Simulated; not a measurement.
# Si_i (6-fold void) in SiO2 (P3_121), charge +3

How does the lattice of SiO2 (P3_121) respond to Si_i (6-fold void) at charge +3, and which states lie at the filling edge? The model is a cell of 72 host atoms with 1 Si put in.

Calculated with an electronic-structure code; plane-wave PAW DFT, r2SCAN; relaxation and single points of a defect supercell at fixed charge in a uniform background.

## 1. The starting structure

The cell holds 73 atoms: 25 Si and 48 O. Cell: a = 9.842 Å, b = 9.842 Å, c = 10.833 Å, α = 90.0°, β = 90.0°, γ = 120.0°. It derives from SiO2 (space group P3_121). Nearest the centre at fractional (0.497, 0.163, 0.100): Si73 at 0.00 Å, O8 at 2.21 Å, O42 at 2.22 Å, O23 at 2.22 Å, O43 at 2.22 Å, Si3 at 2.37 Å, O18 at 2.44 Å, O49 at 2.55 Å. The cell carries charge +3.

Screening for the image-charge correction: ε∞ = (2.49, 2.49, 2.52), ε0 = (4.64, 4.64, 4.86), computed on the host (DFPT, PBEsol, on the r2SCAN cell), and a cell off the functional's own equilibrium shifts the ionic part.

The cell's shortest repeat is 9.8 Å.

The total moment is held at 1 μB.

## 2. Relaxing the atoms, r2SCAN

Each atom starts 0.05 Å or so off its site in a random direction. Forces are taken at one point at (¼, ¼, ¼). The cell holds 3 electrons fewer than the neutral one, with a uniform background that keeps it neutral on the whole. The electron count is odd, so at least one spin is unpaired; this run locks the moment at 1 μB.

qp3_M1.relax/input.yaml

```yaml
crystal:
  lattice:
    - [9.84220413, 0.0, 0.0]
    - [-4.92110207, 8.52359881, 0.0]
    - [0.0, 0.0, 10.83306953]
  atoms:
    - { symbol: Si, position: [0.26551436, 0.26551436, 0.0] }
    - { symbol: Si, position: [0.0, 0.23448564, 0.33333333] }
    - { symbol: Si, position: [0.23448564, 0.0, 0.16666667] }
    - { symbol: O, position: [0.13451903, 0.2066065, 0.39229212] }
    - { symbol: O, position: [0.2933935, 0.42791253, 0.05895878] }
    - { symbol: O, position: [0.07208747, 0.36548097, 0.22562545] }
    - { symbol: O, position: [0.2066065, 0.13451903, 0.10770788] }
    - { symbol: O, position: [0.36548097, 0.07208747, 0.27437455] }
    - { symbol: O, position: [0.42791253, 0.2933935, 0.44104122] }
    - { symbol: Si, position: [0.26551436, 0.26551436, 0.5] }
    - { symbol: Si, position: [0.0, 0.23448564, 0.83333333] }
    - { symbol: Si, position: [0.23448564, 0.0, 0.66666667] }
    - { symbol: O, position: [0.13451903, 0.2066065, 0.89229212] }
    - { symbol: O, position: [0.2933935, 0.42791253, 0.55895878] }
    - { symbol: O, position: [0.07208747, 0.36548097, 0.72562545] }
    - { symbol: O, position: [0.2066065, 0.13451903, 0.60770788] }
    - { symbol: O, position: [0.36548097, 0.07208747, 0.77437455] }
    - { symbol: O, position: [0.42791253, 0.2933935, 0.94104122] }
    - { symbol: Si, position: [0.26551436, 0.76551436, 0.0] }
    - { symbol: Si, position: [0.0, 0.73448564, 0.33333333] }
    - { symbol: Si, position: [0.23448564, 0.5, 0.16666667] }
    - { symbol: O, position: [0.13451903, 0.7066065, 0.39229212] }
    - { symbol: O, position: [0.2933935, 0.92791253, 0.05895878] }
    - { symbol: O, position: [0.07208747, 0.86548097, 0.22562545] }
    - { symbol: O, position: [0.2066065, 0.63451903, 0.10770788] }
    - { symbol: O, position: [0.36548097, 0.57208747, 0.27437455] }
    - { symbol: O, position: [0.42791253, 0.7933935, 0.44104122] }
    - { symbol: Si, position: [0.26551436, 0.76551436, 0.5] }
    - { symbol: Si, position: [0.0, 0.73448564, 0.83333333] }
    - { symbol: Si, position: [0.23448564, 0.5, 0.66666667] }
    - { symbol: O, position: [0.13451903, 0.7066065, 0.89229212] }
    - { symbol: O, position: [0.2933935, 0.92791253, 0.55895878] }
    - { symbol: O, position: [0.07208747, 0.86548097, 0.72562545] }
    - { symbol: O, position: [0.2066065, 0.63451903, 0.60770788] }
    - { symbol: O, position: [0.36548097, 0.57208747, 0.77437455] }
    - { symbol: O, position: [0.42791253, 0.7933935, 0.94104122] }
    - { symbol: Si, position: [0.76551436, 0.26551436, 0.0] }
    - { symbol: Si, position: [0.5, 0.23448564, 0.33333333] }
    - { symbol: Si, position: [0.73448564, 0.0, 0.16666667] }
    - { symbol: O, position: [0.63451903, 0.2066065, 0.39229212] }
    - { symbol: O, position: [0.7933935, 0.42791253, 0.05895878] }
    - { symbol: O, position: [0.57208747, 0.36548097, 0.22562545] }
    - { symbol: O, position: [0.7066065, 0.13451903, 0.10770788] }
    - { symbol: O, position: [0.86548097, 0.07208747, 0.27437455] }
    - { symbol: O, position: [0.92791253, 0.2933935, 0.44104122] }
    - { symbol: Si, position: [0.76551436, 0.26551436, 0.5] }
    - { symbol: Si, position: [0.5, 0.23448564, 0.83333333] }
    - { symbol: Si, position: [0.73448564, 0.0, 0.66666667] }
    - { symbol: O, position: [0.63451903, 0.2066065, 0.89229212] }
    - { symbol: O, position: [0.7933935, 0.42791253, 0.55895878] }
    - { symbol: O, position: [0.57208747, 0.36548097, 0.72562545] }
    - { symbol: O, position: [0.7066065, 0.13451903, 0.60770788] }
    - { symbol: O, position: [0.86548097, 0.07208747, 0.77437455] }
    - { symbol: O, position: [0.92791253, 0.2933935, 0.94104122] }
    - { symbol: Si, position: [0.76551436, 0.76551436, 0.0] }
    - { symbol: Si, position: [0.5, 0.73448564, 0.33333333] }
    - { symbol: Si, position: [0.73448564, 0.5, 0.16666667] }
    - { symbol: O, position: [0.63451903, 0.7066065, 0.39229212] }
    - { symbol: O, position: [0.7933935, 0.92791253, 0.05895878] }
    - { symbol: O, position: [0.57208747, 0.86548097, 0.22562545] }
    - { symbol: O, position: [0.7066065, 0.63451903, 0.10770788] }
    - { symbol: O, position: [0.86548097, 0.57208747, 0.27437455] }
    - { symbol: O, position: [0.92791253, 0.7933935, 0.44104122] }
    - { symbol: Si, position: [0.76551436, 0.76551436, 0.5] }
    - { symbol: Si, position: [0.5, 0.73448564, 0.83333333] }
    - { symbol: Si, position: [0.73448564, 0.5, 0.66666667] }
    - { symbol: O, position: [0.63451903, 0.7066065, 0.89229212] }
    - { symbol: O, position: [0.7933935, 0.92791253, 0.55895878] }
    - { symbol: O, position: [0.57208747, 0.86548097, 0.72562545] }
    - { symbol: O, position: [0.7066065, 0.63451903, 0.60770788] }
    - { symbol: O, position: [0.86548097, 0.57208747, 0.77437455] }
    - { symbol: O, position: [0.92791253, 0.7933935, 0.94104122] }
    - { symbol: Si, position: [0.496901, 0.162989, 0.099574] }
  host:
    repeats: [2, 2, 2]
    atoms:
      - { symbol: Si, position: [0.53102872, 0.53102872, 0.0] }
      - { symbol: Si, position: [0.0, 0.46897128, 0.66666667] }
      # ... 7 more atoms of the perfect host
total_charge: 3
basis:
  ecutwfc: 500
  xc_grid: 2
hamiltonian:
  xc: r2scan
  pseudopotentials: { kind: paw, paw: { folder: soft_1 } }
kpoints:
  mp_grid: { grid: [1, 1, 1], shift: [0.25, 0.25, 0.25] }
magnetization:
  spin_polarized: true
  initial_magnetization: 1
  spin_locking: { lock_magnetization: hard }
scf:
  occupations: { method: fixed }
  max_iter: 80
output:
  forces: true
  charged_corrections:
    epsilon: [2.49, 2.49, 2.52]
    static_epsilon: [4.64, 4.64, 4.86]
    defect_position: [0.496901, 0.162989, 0.099574]
relax:
  f_tol: 0.02
  max_steps: 80
  random_displacement: { amplitude: 0.05, seed: 2439 }
checkpoint:
  write: "../qp3_M1.relax.run"
  compress: false
  write_wavefunctions: true
  write_every: 100000
```

The run is started by

```console
dft run input.yaml --threads 8 --pin off --max-ram 22609MiB --backend cpu --events-out ev --progress --plain --runs-dir out
```

Numbers of over 12 decimals in the logs are rounded to 6 here.

The log of the run:

```text
[... repeated set-up lines and file paths are left out, and long positions are rounded to six places ...]
Warning: This run holds its total moment fixed (magnetization.spin_locking.lock_magnetization: hard) and mixes its density by anderson or broyden (scf.mixing.algorithm, typed or taken by auto). [...]
Engine: dft, aarch64-unknown-linux-gnu
Pseudopotentials: kind: paw
Pseudopotential: Si, paw, valence charge 4, recommended cutoff 500 eV (meta_gga), soft_1/Si.paw
Pseudopotential: O, paw, valence charge 6, recommended cutoff 500 eV (meta_gga), soft_1/O.paw
Functional definition: r2SCAN
  parameter k0 = 0.174
  parameter k1 = 0.065
  parameter a1 = 4.9479
  exchange = r2scan_x(k0 = k0, k1 = k1, a1 = a1)
  correlation = r2scan_c
Crystal: 73 atoms, lattice volume = 908.797 Å³
Basis set: ecut = 500 eV, 23025 PW (Γ), exchange–correlation on 144×144×160 points (8 copies of the dense FFT grid, shifted against one another)
Bands: 266, of which v1, the nominal top of the filled ones, is band 193 counted from 1 (192 counted from 0)
Symmetry: 1 space group operations
k-points: 1
Non-local potential: Si, projectors of the file, l = 0: 2, l = 1: 2, l = 2: 1
Non-local potential: O, projectors of the file, l = 0: 2, l = 1: 2, l = 2: 1
PAW form: soft (Blöchl's): semilocal exchange-correlation on the pseudo side does not see the compensation charge
PAW frozen core: Si, regenerated for the run's functional (the file was generated under x = pbe(κ = 0.804, μ = 0.219515), c = pbe(β = 0.066725))
PAW frozen core: O, regenerated for the run's functional (the file was generated under x = pbe(κ = 0.804, μ = 0.219515), c = pbe(β = 0.066725))
PAW one-centre angular grid: Si, 302 points (default); XC on 160 Gauss nodes
PAW one-centre angular grid: O, 302 points (default); XC on 160 Gauss nodes
Initial density: superposition of atomic densities (chi_scale 0.1, normalization cell, long waves kept (reshape's long-wave potential 0.31 eV rms))
Starting moments: Σ|m| = 1 μB on 73 of 73 sites
Initial wavefunctions: pseudopotential atomic-orbital guess
Functional: x = r2scan, c = r2scan; τ floored in thin density (d = 2e-4 eV/Å³)
SCF iter   1: F=—  HF=-43405.403151 eV  |F-HF|=—  |Δ(HF+E_count)|=         —  Δρ=7.24e-2 (↑7.16e-2 ↓7.24e-2)  dr2=1.76e2  dr2_τ=4.43e0  dr2_m=1.20e-1  M=1.000 μB ∫|m|=1.045 μB  β_m=1.20  ethr=3.10e-3  ⟨swp⟩=5.0  Hψ=1738  notcnv=0  defer=142
preconditioner: auto → Resta (q_TF=auto, 2.364 Å⁻¹)  ε∞=2.6  [insulator: Δε(μ)=1.546 eV  Ē_g=19.145 eV  n_scr=212 (ndim 8)  ℏωp=24.2 eV  f_vac=0.003  ε∞_Penn≈2.6]
spin=Collinear: Resta preconditioning applied to the charge; magnetization (m = ρ↑ − ρ↓) channel mixes plain (no charge-response kernel on spin).
SCF iter   2: F=—  HF=-43368.005954 eV  |F-HF|=—  |Δ(HF+E_count)|=    3.74e1  Δρ=3.43e-2 (↑3.43e-2 ↓3.36e-2)  dr2=4.23e1  dr2_τ=4.98e-1  dr2_m=4.91e-3  M=1.000 μB ∫|m|=1.303 μB  β_m=1.20  ethr=3.10e-3  ⟨swp⟩=3.5  Hψ=947  notcnv=0  defer=142  κ⁻¹=1.0e0(r=1)
SCF iter   3: F=—  HF=-43365.291665 eV  |F-HF|=—  |Δ(HF+E_count)|=    2.71e0  Δρ=2.27e-2 (↑1.72e-2 ↓2.27e-2)  dr2=8.97e0  dr2_τ=1.53e-1  dr2_m=4.92e-1  M=1.000 μB ∫|m|=1.368 μB  β_m=1.20  ethr=3.10e-3  ⟨swp⟩=3.0  Hψ=862  notcnv=0  defer=141  κ⁻¹=9.0e-2(r=2)
SCF iter   4: F=—  HF=-43365.324066 eV  |F-HF|=—  |Δ(HF+E_count)|=   3.24e-2  Δρ=1.46e-2 (↑1.40e-2 ↓1.46e-2)  dr2=4.95e0  dr2_τ=7.01e-2  dr2_m=1.68e-2  M=1.000 μB ∫|m|=1.268 μB  β_m=1.20  ethr=2.33e-3  ⟨swp⟩=3.0  Hψ=636  notcnv=0  defer=143  κ⁻¹=1.1e-2(r=3)
SCF iter   5: F=—  HF=-43365.768680 eV  |F-HF|=—  |Δ(HF+E_count)|=   4.45e-1  Δρ=1.41e-2 (↑6.69e-3 ↓1.41e-2)  dr2=3.03e0  dr2_τ=5.42e-2  dr2_m=2.87e-1  M=1.000 μB ∫|m|=1.312 μB  β_m=1.20  ethr=1.29e-3  ⟨swp⟩=3.0  Hψ=784  notcnv=0  defer=143  κ⁻¹=4.2e-3(r=4)
SCF iter   6: F=—  HF=-43365.628539 eV  |F-HF|=—  |Δ(HF+E_count)|=   1.40e-1  Δρ=9.54e-3 (↑5.78e-3 ↓9.54e-3)  dr2=1.75e0  dr2_τ=2.23e-2  dr2_m=8.73e-2  M=1.000 μB ∫|m|=1.250 μB  β_m=1.20  ethr=7.88e-4  ⟨swp⟩=1.5  Hψ=472  notcnv=0  defer=142  κ⁻¹=2.1e-3(r=5)
SCF iter   7: F=—  HF=-43365.660027 eV  |F-HF|=—  |Δ(HF+E_count)|=   3.15e-2  Δρ=1.05e-2 (↑3.13e-3 ↓1.05e-2)  dr2=1.38e0  dr2_τ=3.14e-2  dr2_m=2.36e-1  M=1.000 μB ∫|m|=1.268 μB  β_m=1.20  ethr=4.54e-4  ⟨swp⟩=2.5  Hψ=725  notcnv=0  defer=143  κ⁻¹=1.4e-3(r=6)
SCF iter   8: F=—  HF=-43365.629670 eV  |F-HF|=—  |Δ(HF+E_count)|=   3.04e-2  Δρ=3.73e-3 (↑1.23e-3 ↓3.73e-3)  dr2=2.19e-1  dr2_τ=2.97e-3  dr2_m=2.63e-2  M=1.000 μB ∫|m|=1.189 μB  β_m=1.20  ethr=3.58e-4  ⟨swp⟩=2.0  Hψ=553  notcnv=0  defer=143  κ⁻¹=6.9e-4(r=7)
SCF iter   9: F=—  HF=-43365.628854 eV  |F-HF|=—  |Δ(HF+E_count)|=   8.16e-4  Δρ=3.32e-3 (↑1.04e-3 ↓3.32e-3)  dr2=1.83e-1  dr2_τ=2.30e-3  dr2_m=2.12e-2  M=1.000 μB ∫|m|=1.169 μB  β_m=1.20  ethr=5.70e-5  ⟨swp⟩=2.0  Hψ=397  notcnv=0  defer=143  κ⁻¹=4.0e-4(r=8)
SCF iter  10: F=—  HF=-43365.630178 eV  |F-HF|=—  |Δ(HF+E_count)|=   1.32e-3  Δρ=1.82e-3 (↑7.26e-4 ↓1.82e-3)  dr2=5.11e-2  dr2_τ=8.48e-4  dr2_m=6.40e-3  M=1.000 μB ∫|m|=1.164 μB  β_m=1.20  ethr=4.76e-5  ⟨swp⟩=2.0  Hψ=397  notcnv=0  defer=143  κ⁻¹=6.9e-4(r=8)
[...]
relax step  22: F+E_penalty+E_count = -43372.54638039 eV  Δ(F+E_penalty+E_count) = -1.412e-8 eV  max|allowed force component| = 9.260e-3 eV/Å  Δτ_max = 0.0000 Å  (2 SCF iters, accepted)
NSCF: frozen V_eff on 1 k-points
the band table was solved once a step of the walk had ended and its energy, with any forces and stress, was formed, with the checks that follow a solve (2855 applications of the Hamiltonian). They found nothing against the state; [...]
iter 1 solved again at ethr=2.21e-11 eV; its pass at ethr=3.10e-3 eV (dr2=8.50e-8 eV) is discarded
SCF iter   1: F=—  HF=-43372.546380 eV  |F-HF|=—  |Δ(HF+E_count)|=         —  Δρ=1.89e-6 (↑1.89e-6 ↓1.89e-6)  dr2=8.50e-8  dr2_τ=2.09e-9  dr2_m=2.02e-11  M=1.000 μB ∫|m|=1.084 μB  β_m=1.20  ethr=2.21e-11  ⟨swp⟩=1.0  Hψ=1476  notcnv=0
SCF iter   2: F=-43372.546380 eV  HF=-43372.546380 eV  |F-HF|=8.21e-8  |Δ(HF+E_count)|=   5.77e-8  Δρ=1.44e-6 (↑1.44e-6 ↓1.44e-6)  dr2=5.34e-8  dr2_τ=1.17e-9  dr2_m=2.09e-12  M=1.000 μB ∫|m|=1.084 μB  ethr=2.21e-11  ⟨swp⟩=2.5  Hψ=926  notcnv=0
SCF 23 converged in 2 iterations: F = -43372.546380 eV  dr2 = 5.34e-8
NSCF: frozen V_eff on 1 k-points
the band table was solved once a step of the walk had ended and its energy, with any forces and stress, was formed, with the checks that follow a solve (1884 applications of the Hamiltonian). They found nothing against the state; [...]
SCF converged after 2 iterations
Stability not checked: this state was not tested for a lower state beside it, because the mixer in use, unlike msr1, does not test its closes by its own steps (another_mixer; see scf.mixing.algorithm and scf.lower_state_search)
Magnetization: 1.0000 μB (193.0000 up, 192.0000 down)
Absolute magnetization: 1.0855 μB (∫|ρ↑−ρ↓|, with the PAW one-centre terms)
Spin contamination: 0.0036 ħ² per cell (⟨S²⟩ above its minimum at these occupations)
Per-site moments (μB) at R_I (Å): [(3.851827776568519e-5, 0.659083), (1.3870759000788224e-5, 0.662049), (-0.000333916, 0.635908), [... 70 left out ...]
Free energy (F): -43372.546380 eV
Harris-Foulkes:  -43372.546380 eV  (|F-HF|=8.21e-8)
Internal energy: -43372.546380 eV  (E = F + TS)
E sigma→0 (E₀):  -43372.546380 eV
Fermi energy:    3.574573 (↑ 3.574573, ↓ 2.443514) eV
--- Per-component energies (eV) ---
  E_band       = -1895.643741
  E_kinetic    = 9403.184228
  E_local      = -23342.893399  (includes V_loc(G=0)·N_el)
  E_nonlocal   = 3002.834348
  E_hartree    = 8577.050590
  E_xc         = -4747.648573
  E_vxc        = -6236.572879  (∫ρ·V_xc dr)
  E_paw        = -20917.424104  (= ΣΔE_a)
  E_vpaw       = -2265.430333  (= ΣTr[D̂ρ^β])
  E_aug_tail   = 0.013648  (compensation charges beyond the density's cutoff)
  E_vtau       = 389.119389  (kinetic-family band-sum trace: ∫τ·v_τ [+ j·A + Jᵃ·Aᵃ] dr)
  E_ewald      = -15344.219118
  E_core_change = -3.444001  (= ΣΔE_core)
  E_smearing   = -0.000000  (= −TS)
  E_closure    = 0.000000  (closes the sum)
  E_deformation_potential = 36.380968  (in the stress; not in F)
  Σ components = -43372.546380   (vs F -43372.546380, Δ=0.00e0)
--- Forces (eV/Å), atoms counted from 1 ---
  atom   1  Si     0.00079639     0.00035512    -0.00089375
  atom   2  Si    -0.00124878    -0.00220106    -0.00170104
  atom   3  Si    -0.00923954    -0.00120798    -0.00153889
  [... 4 atoms left out ...]
  atom   8  O      0.00198152    -0.00057891     0.00080065
  [... 9 atoms left out ...]
  atom  18  O      0.00082751     0.00085259     0.00137379
  [... 4 atoms left out ...]
  atom  23  O      0.00382277    -0.00017927     0.00487300
  [... 13 atoms left out ...]
  atom  37  Si     0.00146046    -0.00224274    -0.00078560
  atom  38  Si     0.00000507    -0.00064561    -0.00101736
  [... 3 atoms left out ...]
  atom  42  O     -0.00025267     0.00052895     0.00240707
  atom  43  O     -0.00046686    -0.00600164     0.00482210
  [... 5 atoms left out ...]
  atom  49  O      0.00122335    -0.00280677    -0.00294213
  [... 23 atoms left out ...]
  atom  73  Si    -0.00027671     0.00194625    -0.00378888
  max |Σ_I F_I| component: 1.37e-3 eV/Å
--- Charged-cell corrections in eV (Makov–Payne, q = +3.000 e, ε = [4.640, 4.640, 4.860]) ---
  F (periodic)     = -43372.546380  (uncorrected; the corrections below are reported, never added to it)
  E_corr1          = +4.031771  (monopole, q²α_M/2ε̄L, of the cell on which ε is isotropic)
  F Makov-Payne    = -43368.514610  (F + E_corr1; no measured alignment; for a localised charge, not one spread in a band: unchecked)
  no potential alignment in this run, which stands beside a crystal: run the host's input off dft write-host-input, and read the two finished runs by dft place-levels (neither reads a slab, a wire or a sheet, whose cell leaves a vacuum)
--- Band table (eV) ---
  k-point 0 ↑: bands = ["-20.2236", "-19.3524", "-18.7633", "-17.9917", [... 258 left out ...] "15.0177", "15.0580", "15.0809", "15.1706"]
  k-point 0 ↓: bands = ["-20.1220", "-19.2363", "-18.6683", "-17.9783", [... 258 left out ...] "15.0385", "15.0723", "15.1001", "15.1920"]
--- Relaxed structure (22 steps of the walk, 18 accepted, 0 SCFs on fresh bases) ---
  F+E_penalty+E_count = -43372.54638039 eV   max|allowed force component| = 9.260e-3 eV/Å
  atoms:
    - { symbol: Si, position: [0.261881, 0.265747, -0.004112] }
    - { symbol: Si, position: [-0.005394, 0.241131, 0.336237] }
    - { symbol: Si, position: [0.218029, -0.004467, 0.168819] }
    [... 4 atoms left out ...]
    - { symbol: O, position: [0.399795, 0.086132, 0.243040] }
    [... 9 atoms left out ...]
    - { symbol: O, position: [0.426564, 0.290675, 0.943221] }
    [... 4 atoms left out ...]
    - { symbol: O, position: [0.316196, 0.933951, 0.066746] }
    [... 13 atoms left out ...]
    - { symbol: Si, position: [0.775202, 0.278614, -0.012834] }
    - { symbol: Si, position: [0.512731, 0.253144, 0.338042] }
    [... 3 atoms left out ...]
    - { symbol: O, position: [0.580962, 0.371784, 0.222841] }
    - { symbol: O, position: [0.671761, 0.114782, 0.099830] }
    [... 5 atoms left out ...]
    - { symbol: O, position: [0.634549, 0.213501, 0.888887] }
    [... 23 atoms left out ...]
    - { symbol: Si, position: [0.494208, 0.100382, 0.100545] }
```

Elapsed: 12 min, on 8 threads of Arm Neoverse V2, shared host; peak memory 3.7 GiB.

Step by step:

| step | energy less that of the first step (eV) | largest force component (eV/Å) |
| --- | --- | --- |
| 1 | 0.0000 | 5.4474 |
| 2 | -2.3603 | 3.8260 |
| 3 | -4.8439 | 1.8347 |
| 4 | -5.6584 | 1.6214 |
| 5 | -6.2018 | 0.8179 |
| 6 | -6.7012 | 0.4048 |
| 7 | -6.7749 | 0.6504 |
| 8 | -6.8213 | 0.2197 |
| 9 | -6.7726 | 0.7984 |
| 10 | -6.8496 | 0.4065 |
| 11 | -6.8628 | 0.1476 |
| 12 | -6.8876 | 0.1744 |
| 13 | -6.8813 | 0.3396 |
| 14 | -6.8943 | 0.0785 |
| 15 | -6.9038 | 0.0586 |
| 16 | -6.9084 | 0.0260 |
| 17 | -6.9083 | 0.0391 |
| 18 | -6.9084 | 0.0260 |
| 19 | -6.9083 | 0.0395 |
| 20 | -6.9085 | 0.0306 |
| 21 | -6.9089 | 0.0093 |
| 22 | -6.9089 | 0.0093 |

Relaxation steps 9, 13, 17, 19 were tried and not accepted.

The atoms that moved most (Å, from the sites as typed, ahead of the random displacement, the mean shift of all atoms taken out):

| atom | dx | dy | dz | length |
| --- | --- | --- | --- | --- |
| Si73 | 0.283 | -0.536 | 0.011 | 0.606 |
| O8 | 0.270 | 0.118 | -0.339 | 0.449 |
| O43 | -0.244 | -0.170 | -0.085 | 0.309 |
| O23 | 0.196 | 0.049 | 0.085 | 0.220 |
| O44 | -0.168 | 0.100 | -0.020 | 0.196 |
| O9 | -0.133 | -0.080 | -0.109 | 0.190 |
| Si37 | 0.032 | 0.110 | -0.138 | 0.180 |
| Si38 | 0.035 | 0.157 | 0.052 | 0.169 |

The largest force component ends at 0.0093 eV/Å, within the tolerance of 0.02 eV/Å. The energy fell by 6.91 eV, counted from the randomly displaced start.

Neighbours of Si73 at the end:

| atom | distance (Å) |
| --- | --- |
| O43 | 1.681 |
| O23 | 1.737 |
| O8 | 1.771 |
| Si3 | 2.489 |
| O49 | 2.621 |
| O42 | 2.709 |
| Si37 | 2.717 |
| O18 | 2.847 |

Among the atoms that came to bonding distance: O8–Si73 1.77 Å (from 2.21); O23–Si73 1.74 Å (from 2.22); O43–Si73 1.68 Å (from 2.22).

[end of part 1 of 2]

[Logs are printed without paths, hosts, clocks, repeated set-up lines and the standing remarks that a program may print on its own settings, such as how far it seeks lower states.]

[Hosts, paths, dates, database ids (printed as entryN), source tags and the programs' standing remarks are cut or masked in the printed files.]

[A defect's name tells the site on which it was built; relaxed atoms can leave that site.]

[For some hosts the program warned that the k-mesh of the response run may be too coarse for force constants and the static dielectric constant; such warnings are not shown here.]
